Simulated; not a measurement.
# Simulated XPS, UPS and emission spectra of GeSe, part 2 of 3

Wanted: projected DOS of GeSe, weighted into photoemission and X-ray emission spectra, at several levels of theory.

From the literature, measured:
- Band energy, valence band maximum against vacuum level: -4.6 eV (UPS, He I; fragments of melt-grown crystal, air exposed; surface possibly chemically modified by surroundings; Ge-rich crystal with oxides; bulk-to-nanoflake trend opposite to the paper's DFT). “Liquid-Phase Exfoliated GeSe Nanoflakes for Photoelectrochemical-Type Photodetectors and Photoelectrochemical Water Splitting”, 2020, pmc:8011798.

unnamed code; DFT, LDA, plane-wave PAW, default files, scalar-relativistic (the session's first sound run).

So far: The structure; The base run.

The database entry behind the starting cell differs from later determinations by our own check (about 0.3 % short), so it need not match the best structure at ambient conditions.

### Step 2. The base run (continued)

Window up to 8.0 eV. Shell moments, by row:

```
element  shell  occupied states an atom  centre of occupied part (eV)  rms width of occupied part (eV)  centre up to the window's top (eV)  rms width up to the window's top (eV)
     Se     4s                    1.795                        -12.19                             2.79                              -10.72                                  5.223
     Se     4p                    4.273                        -3.344                            2.405                              -1.402                                  3.859
     Ge     4s                     1.82                        -6.922                            3.447                              -6.114                                  4.284
     Ge     4p                    2.048                        -4.488                            3.805                              0.7199                                  4.658
     Ge     3d                    9.999                        -24.62                           0.3875                              -24.62                                 0.4538
```

The spectra weight each projected shell by its atomic cross section (Dirac–Hartree–Slater) and angular factor, for unpolarised light with the analyser at 54.7° from the beam. Broadening, on top of any smearing of the DOS itself: a Gaussian of 0.6 eV and a Lorentzian of 0.05 eV plus 0.08 times the binding energy (full widths), Fermi edge at 300 K. Curves are cut 10 eV under the photon energy, above any shell that the free atom's threshold puts out of reach, or at the lower edge of the window: 11.2 eV at 21.2 eV, 26.2 eV at 40.8 eV, 26.2 eV at 100 eV, 26.2 eV at 1486.7 eV and 26.2 eV at 8047.8 eV. Dipole terms alone, which is rough above 3 keV; no background, satellites or final-state effects.

How the area divides among the shells (%):

```
shell  21.2 eV  40.8 eV  100 eV  1486.7 eV  8047.8 eV
Se 4s      0.0      5.2     1.6        7.9       35.8
Se 4p     86.9     24.3     1.6       12.2       19.5
Ge 4s      0.0      5.6     1.2        5.6       24.0
Ge 4p     13.1      5.1     0.4        3.1        4.4
Ge 3d      0.0     59.8    95.2       71.3       16.4
```

At this level the gap is 0.59 eV on the path.

### Step 3. Another set of PAW files

This step: DFT, LDA, plane-wave PAW, JTH files, scalar-relativistic (unnamed code).

Other PAW files test how much hangs on the potentials.

Contents of input.yaml:

```yaml
crystal:
  lattice:
    - [10.79, 0.0, 0.0]
    - [0.0, 3.82, 0.0]
    - [0.0, 0.0, 4.38]
  atoms:
    - { symbol: Se, position: [0.148, 0.25, 0.503] }
    - { symbol: Se, position: [0.648, 0.25, 0.997] }
    - { symbol: Se, position: [0.352, 0.75, 0.003] }
    - { symbol: Se, position: [0.852, 0.75, 0.497] }
    - { symbol: Ge, position: [0.879, 0.25, 0.106] }
    - { symbol: Ge, position: [0.379, 0.25, 0.394] }
    - { symbol: Ge, position: [0.621, 0.75, 0.606] }
    - { symbol: Ge, position: [0.121, 0.75, 0.894] }
kpoints:
  mp_grid: { grid: [2, 6, 6] }
  band_path:
    path:
      - [0.0, 0.0, 0.0]
      - [0.5, 0.0, 0.0]
      - [0.5, 0.5, 0.0]
      - [0.0, 0.5, 0.0]
      - [0.0, 0.0, 0.0]
      - [0.0, 0.0, 0.5]
      - [0.5, 0.0, 0.5]
      - [0.5, 0.5, 0.5]
      - [0.0, 0.5, 0.5]
      - [0.0, 0.0, 0.5]
    npoints: 10
scf:
  occupations: { method: fermi_dirac, width: 0.02 }
  n_extra_bands: 20
hamiltonian:
  xc: lda
  pseudopotentials: { kind: paw, source: jth }
output:
  forces: true
  stress: true
  dos:
    projected: true
    de: 0.05
    e_range: [-28, 12]
    nscf_kmesh: { grid: [4, 12, 10] }
  fatbands: true
```

Launch:

```
> dft run input.yaml --threads 4 --pin off --max-ram 8192MiB --backend cpu --events-out ev --progress --plain --runs-dir out
```

Numbers of over 12 decimals in the logs are rounded to 6 here.

The log of the run:

```text
Warning: <dir> the checks of this Se dataset prove no rule for summing its radial tables, as where they were carried onto another mesh than they were made on, and Gregory's rule is taken, under which a leading mesh point left out moves its sums only by what lay on the interval it spanned. That does not make them correct, and they differ from Quantum ESPRESSO's on this file; a re-export a fraction of a mesh step off can move them. hamiltonian.pseudopotentials.radial_quadrature: simpson_from_first_knot sums it by `pw.x`'s rule; on a PAW file no value gives `pw.x`'s numbers. What more to know: hamiltonian.pseudopotentials.radial_quadrature, in the input reference
Warning: <dir> the checks of this Ge dataset prove no rule for summing its radial tables, as where they were carried onto another mesh than they were made on, and Gregory's rule is taken, under which a leading mesh point left out moves its sums only by what lay on the interval it spanned. That does not make them correct, and they differ from Quantum ESPRESSO's on this file; a re-export a fraction of a mesh step off can move them. hamiltonian.pseudopotentials.radial_quadrature: simpson_from_first_knot sums it by `pw.x`'s rule; on a PAW file no value gives `pw.x`'s numbers. What more to know: hamiltonian.pseudopotentials.radial_quadrature, in the input reference
[...]
Crystal: 8 atoms, lattice volume = 180.534 Å³
Basis set: ecut = 1080 eV, 14611 PW (Γ)
Bands: 60, of which v1, the nominal top of the filled ones, is band 40 counted from 1 (39 counted from 0)
Symmetry: 8 space group operations
[...]
k-points: 32 of 72
[...]
SCF iter   1: F=—  HF=-26814.364225 eV  |F-HF|=—  |Δ(HF+E_count)|=         —  Δρ=2.36e-2  dr2=1.16e0  ethr=3.10e-3  ⟨swp⟩=9.3  Hψ=11419  notcnv=0  defer=210
[...]
SCF iter   8: F=-26814.009278 eV  HF=-26814.009278 eV  |F-HF|=1.86e-9  |Δ(HF+E_count)|=   7.88e-8  Δρ=1.84e-6  dr2=4.54e-9  ethr=1.25e-10  ⟨swp⟩=15.9  Hψ=13640  notcnv=0
SCF 1 converged in 8 iterations: F = -26814.009278 eV  dr2 = 4.54e-9
[...]
NSCF: frozen V_eff on 91 k-points
[...]
SCF converged after 8 iterations
Free energy (F): -26814.009278 eV
[...]
Internal energy: -26814.009278 eV  (E = F + TS)
E sigma→0 (E₀):  -26814.009278 eV
Entropy (-TS):   -0.000000 eV (-0.000 meV/atom)
Fermi energy:    8.580569 eV
[...]
--- Forces (eV/Å), atoms counted from 1 ---
  atom   1  Se    -0.13591009    -0.00000000     0.09208739
  atom   2  Se    -0.13591009     0.00000000    -0.09208739
  atom   3  Se     0.13591009    -0.00000000     0.09208739
  atom   4  Se     0.13591009     0.00000000    -0.09208739
  atom   5  Ge     0.01794083    -0.00000000     0.10222539
  atom   6  Ge     0.01794083     0.00000000    -0.10222539
  atom   7  Ge    -0.01794083    -0.00000000     0.10222539
  atom   8  Ge    -0.01794083     0.00000000    -0.10222539
  max |Σ_I F_I| component: 6.94e-18 eV/Å
--- Stress (GPa, compression-positive) ---
       -0.803153      -0.000000      -0.000000
       -0.000000      -1.549272      -0.000000
       -0.000000      -0.000000      -2.216192
  P = ⅓ Tr σ = -1.5229 GPa (-15.229 kbar)
--- Band table (eV; the first three rows and the last of 32) ---
  k-point 0: bands = [... 36 lower, 6.9820, 7.1748, 7.4656, 8.1832, 8.8597, 10.8983, 10.9672, 10.9820, ... 16 higher]
  k-point 1: bands = [... 36 lower, 6.9770, 6.9885, 7.6264, 8.1002, 9.0004, 10.3062, 10.8695, 10.9899, ... 16 higher]
  k-point 2: bands = [... 36 lower, 6.8316, 7.7317, 7.7673, 8.2876, 9.2973, 9.6246, 9.8230, 10.3277, ... 16 higher]
  k-point 31: bands = [... 36 lower, 6.7935, 6.7935, 6.7935, 6.7935, 10.7895, 10.7895, 10.7895, 10.7895, ... 16 higher]
```

It took 1.7 min on 4 threads of Arm Neoverse V2, shared host; peak memory 2.8 GiB; 6.8 min of CPU time.

Numbers from this step:

- free energy: -26814.0093 eV
- Fermi energy: 8.581 eV
- pressure: -1.523 GPa
- gap on the k-mesh: 0.5720 eV
- share of occupied states in no projected shell: 0.003 of the occupied states in the window
- gap on the path: 0.5846 eV
- least direct gap on the path: 0.6765 eV
- valence top on path: -0.0126 eV

The electronic bands at the labelled points (eV, zero at the valence-band maximum; v1 is the highest filled band, c1 the lowest empty one):

```
  point     v4     v3     v2     v1    c1    c2    c3    c4
      Γ  -1.31  -1.11  -0.82  -0.10  0.57  2.61  2.68  2.69
halfway  -1.70  -1.39  -0.69  -0.17  1.37  2.38  2.50  2.81
      X  -1.62  -1.62  -0.40  -0.40  2.30  2.30  2.46  2.46
halfway  -1.79  -1.79  -0.51  -0.51  1.48  1.48  2.43  2.43
      S  -1.63  -1.63  -1.63  -1.63  1.42  1.42  1.42  1.42
halfway  -1.55  -1.55  -1.48  -1.48  1.22  1.22  1.27  1.27
      Y  -1.50  -1.50  -1.23  -1.23  1.08  1.08  1.12  1.12
halfway  -1.63  -0.78  -0.78  -0.60  1.01  1.10  1.92  2.47
      Γ  -1.31  -1.11  -0.82  -0.10  0.57  2.61  2.68  2.69
halfway  -1.35  -1.02  -0.35  -0.24  0.97  1.44  2.04  2.37
      Z  -1.05  -1.05  -0.42  -0.42  1.27  1.27  2.01  2.01
halfway  -0.80  -0.80  -0.45  -0.45  1.27  1.27  2.05  2.05
      U  -0.67  -0.67  -0.53  -0.53  1.32  1.32  1.99  1.99
halfway  -1.64  -1.64  -1.23  -1.23  2.70  2.70  3.26  3.26
      R  -1.49  -1.49  -1.49  -1.49  2.50  2.50  2.50  2.50
halfway  -1.95  -1.95  -1.44  -1.44  2.61  2.61  2.92  2.92
      T  -2.27  -2.27  -1.56  -1.56  2.90  2.90  3.23  3.23
halfway  -1.64  -1.64  -0.81  -0.81  1.68  1.68  3.28  3.28
      Z  -1.05  -1.05  -0.42  -0.42  1.27  1.27  2.01  2.01
```

Of the projections kept (Se s, Se p, Ge s, Ge p, not projected), the largest for each band there; the rest of the weight can lie on other orbitals:

```
point         v4         v3         v2         v1         c1         c2         c3         c4
    Γ  Se p 0.79  Se p 0.60  Se p 0.73  Se p 0.63  Ge p 0.73  Ge p 0.42  Ge p 0.40  Ge p 0.61
    X  Se p 0.76  Se p 0.76  Se p 0.72  Se p 0.72  Ge p 0.52  Ge p 0.52  Ge p 0.42  Ge p 0.42
    S  Se p 0.41  Se p 0.41  Se p 0.41  Se p 0.41  Ge p 0.51  Ge p 0.51  Ge p 0.51  Ge p 0.51
    Y  Se p 0.44  Se p 0.44  Se p 0.55  Se p 0.55  Ge p 0.59  Ge p 0.59  Ge p 0.42  Ge p 0.42
    Γ  Se p 0.79  Se p 0.60  Se p 0.73  Se p 0.63  Ge p 0.73  Ge p 0.42  Ge p 0.40  Ge p 0.61
    Z  Se p 0.39  Se p 0.39  Se p 0.53  Se p 0.53  Ge p 0.64  Ge p 0.64  Ge p 0.48  Ge p 0.48
```

Simulated valence spectra by photon energy, shown to 13 eV, since a deeper line would dwarf them at some energies; the 100 % can be that line's tail at the edge; this run's widths, added to any smearing of the DOS itself: Gaussian 0.45 eV, Lorentzian 0.1 eV. The intensity by binding energy, zero at the valence-band maximum; values in % of the maximum within 13 eV:

```
binding energy (eV)  21.2 eV  150 eV  1253.6 eV  1486.7 eV  5414.7 eV
               -1.0    0.787   0.526      0.528      0.495      0.264
               -0.5     1.48   0.844      0.962      0.906      0.492
                0.0     10.0    4.76       6.37       6.04       3.38
                0.5     49.0    23.1       31.6       30.0       17.0
                1.0     74.9    34.9       47.9       45.5       25.3
                1.5     90.1    37.8       53.5       50.6       26.4
                2.0     99.8    38.2       55.8       52.5       25.7
                2.5     86.2    32.8       47.9       45.1       21.8
                3.0     81.4    31.0       45.3       42.6       20.5
                3.5     81.8    31.2       45.6       42.9       20.5
                4.0     71.1    27.1       39.6       37.2       17.6
                4.5     58.8    22.9       33.2       31.2       14.9
                5.0     41.1    16.4       23.6       22.1       10.7
                5.5     8.90    5.00       6.33       6.02       3.52
                6.0     3.91    7.34       7.69       7.56       6.53
                6.5     5.55    11.3       11.9       11.7       10.3
                7.0     8.73    16.2       17.2       16.9       14.7
                7.5     17.4    29.7       32.1       31.5       27.1
                8.0     24.7    42.9       46.3       45.5       39.1
                8.5     26.8    45.3       48.9       48.1       41.2
                9.0     10.8    17.4       18.7       18.4       15.5
                9.5    0.980    2.02       1.78       1.73       1.42
               10.0    0.395    1.20      0.846      0.811      0.646
               10.5    0.259    1.12      0.711      0.679      0.545
               11.0    0.192    1.22      0.772      0.741      0.618
               11.5        -    1.57       1.08       1.05      0.935
               12.0        -    3.09       2.56       2.53       2.42
               12.5        -    34.8       34.3       34.3       34.4
```

Spectra as before, but with a recipe of its own (widths, and in some runs the light), which changes peak heights and what is resolved: Gaussian 0.45 eV, Lorentzian 0.1 eV plus 0 times the binding energy, linear light, analyser at 30°, Fermi edge at 77 K; some photon energies differ too.

Side by side:

```
                         quantity  this run  base run  difference
             gap on the path (eV)    0.5846    0.5914    -0.00680
least direct gap on the path (eV)    0.6765    0.6814    -0.00490
           gap on the k-mesh (eV)   0.57204   0.57898    -0.00694
```

The gap on the path, least direct gap on the path and gap on the k-mesh move by 0.01 eV at most against the base run, so this change doesn't matter for them.

### Step 4. A coarser DOS mesh

This step: DFT, LDA, plane-wave PAW, default files, scalar-relativistic (unnamed code).

A coarser mesh is cheaper; this run shows what it does to the DOS. The DOS is also smeared by Gaussians here, in place of tetrahedra.

input.yaml, the sections that differ from step 3:

```yaml
kpoints:
  mp_grid: { grid: [2, 6, 6] }
hamiltonian:
  xc: lda
  pseudopotentials: { kind: paw }
output:
  forces: true
  stress: true
  dos:
    projected: true
    de: 0.05
    e_range: [-28, 12]
    nscf_kmesh: { grid: [2, 4, 4] }
    method: { smearing: { sigma: 0.3, scheme: gaussian } }
# crystal, scf: as in step 3
```

The log of the run:

```text
[...]
Crystal: 8 atoms, lattice volume = 180.534 Å³
Basis set: ecut = 420 eV, 3547 PW (Γ)
Bands: 80, of which v1, the nominal top of the filled ones, is band 60 counted from 1 (59 counted from 0)
Symmetry: 8 space group operations
[...]
k-points: 32 of 72
[...]
SCF iter   1: F=—  HF=-38397.606278 eV  |F-HF|=—  |Δ(HF+E_count)|=         —  Δρ=4.47e-3  dr2=2.06e-2  ethr=1.77e-3  ⟨swp⟩=6.0  Hψ=9483  notcnv=0  defer=70
[...]
SCF iter   6: F=-38397.595358 eV  HF=-38397.595358 eV  |F-HF|=1.95e-9  |Δ(HF+E_count)|=   9.89e-8  Δρ=5.02e-6  dr2=3.29e-8  ethr=8.33e-11  ⟨swp⟩=8.6  Hψ=12552  notcnv=0
SCF 1 converged in 6 iterations: F = -38397.595358 eV  dr2 = 3.29e-8
[...]
SCF converged after 6 iterations
Free energy (F): -38397.595358 eV
[...]
Internal energy: -38397.595358 eV  (E = F + TS)
E sigma→0 (E₀):  -38397.595358 eV
Entropy (-TS):   -0.000000 eV (-0.000 meV/atom)
Fermi energy:    8.864734 eV
[...]
--- Forces (eV/Å), atoms counted from 1 ---
  atom   1  Se    -0.12464806    -0.00000000     0.10066687
  atom   2  Se    -0.12464806     0.00000000    -0.10066687
  atom   3  Se     0.12464806    -0.00000000     0.10066687
  atom   4  Se     0.12464806     0.00000000    -0.10066687
  atom   5  Ge     0.01048378    -0.00000000     0.11108435
  atom   6  Ge     0.01048378     0.00000000    -0.11108435
  atom   7  Ge    -0.01048378    -0.00000000     0.11108435
  atom   8  Ge    -0.01048378     0.00000000    -0.11108435
  max |Σ_I F_I| component: 1.39e-17 eV/Å
--- Stress (GPa, compression-positive) ---
       -0.923232      -0.000000      -0.000000
       -0.000000      -1.626025      -0.000000
       -0.000000      -0.000000      -2.312617
  P = ⅓ Tr σ = -1.6206 GPa (-16.206 kbar)
--- Band table (eV; the first three rows and the last of 32) ---
  k-point 0: bands = [... 56 lower, 7.2647, 7.4542, 7.7458, 8.4659, 9.1473, 11.1818, 11.2526, 11.2597, ... 16 higher]
  k-point 1: bands = [... 56 lower, 7.2595, 7.2699, 7.9072, 8.3826, 9.2890, 10.5865, 11.1510, 11.2744, ... 16 higher]
  k-point 2: bands = [... 56 lower, 7.1143, 8.0141, 8.0469, 8.5683, 9.5854, 9.9109, 10.1071, 10.6108, ... 16 higher]
  k-point 31: bands = [... 56 lower, 7.0736, 7.0736, 7.0736, 7.0736, 11.0714, 11.0714, 11.0714, 11.0714, ... 16 higher]
```

Run time: 9.5 s. Hardware: 4 threads; peak memory 0.85 GiB.

A gap read on the k-mesh alone can miss the band edges.

Numbers from this step:

| Property | Result |
| --- | --- |
| free energy | -38397.5954 eV |
| Fermi energy | 8.865 eV |
| pressure | -1.621 GPa |
| gap on the k-mesh | 0.5790 eV |
| share of occupied states in no projected shell | 0.0031 of the occupied states in the window |

The DOS has structure finer than the step of the table below, so its rows give means over 2 eV, whole bins alone (the curve runs from -27.2 to 7.92 eV). Peaks (eV: height): total -24.6: 73.2; Se 4p -8.5: 1.38, -3.2: 3.80, -1.7: 5.22, 2.5: 1.76; Ge 4p -1.7: 1.96, 2.5: 3.94, 3.3: 4.05, 4.7: 3.33; Ge 4s -14.0: 0.411, -8.5: 3.16, -1.6: 0.822; Se 4s -13.0: 5.92.

DOS against E, zero at the valence-band maximum; means over each step; values in states/eV/cell:

```
E (eV)    total    Se 4p    Ge 4p   Ge 4s    Se 4s    Ge 3d
   -26    0.860   2.6e-4   4.3e-5  3.8e-6   1.7e-4    0.860
   -24     19.1  0.00552   9.9e-4  9.1e-5  0.00338     19.1
   -22        0        0        0       0        0        0
   -20        0        0        0       0        0        0
   -18        0        0        0       0        0        0
   -16  0.00287   2.6e-5   1.4e-4  7.6e-4  0.00194        0
   -14     2.50   0.0545    0.365   0.265     1.81  0.00178
   -12     1.49   0.0141    0.173  0.0583     1.24  0.00195
   -10    0.121   0.0344  0.00545  0.0742  0.00643        0
    -8     3.29    0.880    0.146    2.01    0.239   5.8e-4
    -6    0.955    0.328    0.168   0.337    0.119   2.1e-4
    -4     4.45     2.68     1.51   0.163   0.0685  0.00196
    -2     5.66     3.62     1.44   0.450   0.0787  0.00237
     0     1.79    0.962    0.448   0.304   0.0378   3.7e-4
     2     4.41     1.07     2.66   0.172    0.211   6.5e-4
     4     5.37     1.40     3.19  0.0964    0.108   5.5e-4
     6     3.07    0.582     1.15  0.0283   0.0392   1.5e-4
```

Maxima picked by a test of local sharpness, so broad peaks and shoulders can be missing; peaks within 0.45 eV of a curve's cut are left out. Valence peaks, by row:

```
photon energy (eV)  binding energy (eV)  height (% of the maximum within 13 eV)  main shell  its share (%)
              21.2                8.259                                   17.73       Se 4p          93.82
              21.2                4.309                                    53.7       Se 4p          82.31
              21.2                3.109                                   73.97       Se 4p          84.77
              21.2                1.659                                     100       Se 4p          87.99
               100                24.61                                    3696       Ge 3d          99.99
               100                13.06                                   100.8       Se 4s          61.41
               100                8.309                                   68.24       Ge 4s           53.4
               100                4.359                                   49.77       Se 4p          49.18
               100                3.109                                   61.57       Se 4p          56.54
               100                1.609                                    83.3       Se 4p           58.3
               600                24.61                                    1549       Ge 3d          99.97
               600                13.06                                   67.84       Se 4s          69.46
               600                8.259                                   52.34       Ge 4s          50.74
               600                4.309                                   56.21       Se 4p          63.02
               600                3.109                                   73.46       Se 4p          68.41
               600                1.659                                     100       Se 4p          70.51
              1487                24.61                                   526.4       Ge 3d          99.91
              1487                13.06                                   70.88       Se 4s          82.41
              1487                8.259                                   55.09       Ge 4s           58.9
              1487                4.309                                   54.12       Se 4p          66.09
              1487                3.109                                   71.77       Se 4p          70.71
              1487                1.659                                     100       Se 4p           71.2
              9252                24.61                                   33.05       Ge 3d          98.22
              9252                13.01                                   100.5       Se 4s          92.45
              9252                8.259                                   65.18       Ge 4s          74.77
              9252                4.309                                   31.67       Se 4p          56.64
              9252                3.109                                   41.17       Se 4p          61.79
              9252                1.609                                    62.7       Se 4p          56.61
              9252               0.7592                                   45.31       Se 4p          45.57
```

Spectra as before, but with a recipe of its own (widths, and in some runs the light), which changes peak heights and what is resolved: Gaussian 0.1 eV, Lorentzian 0.1 eV plus 0.08 times the binding energy, linear light, analyser at 54.7°, Fermi edge at 77 K; some photon energies differ too.

(Part 2 of 3 ends here.)

[Logs are printed without paths, hosts, clocks, repeated set-up lines and the standing remarks that a program may print on its own settings, such as how far it seeks lower states.]

[Hosts, paths, dates, database ids (printed as entryN), source tags and the programs' standing remarks are cut or masked in the printed files.]

[Maps of the electrostatic potential energy from the unnamed code leave out the sawtooth potential of an applied field or a dipole correction, so their vacuum need not be flat; work functions include it.]

[Peak lists hold at most the 14 tallest peaks of each spectrum; further lines can be left out.]
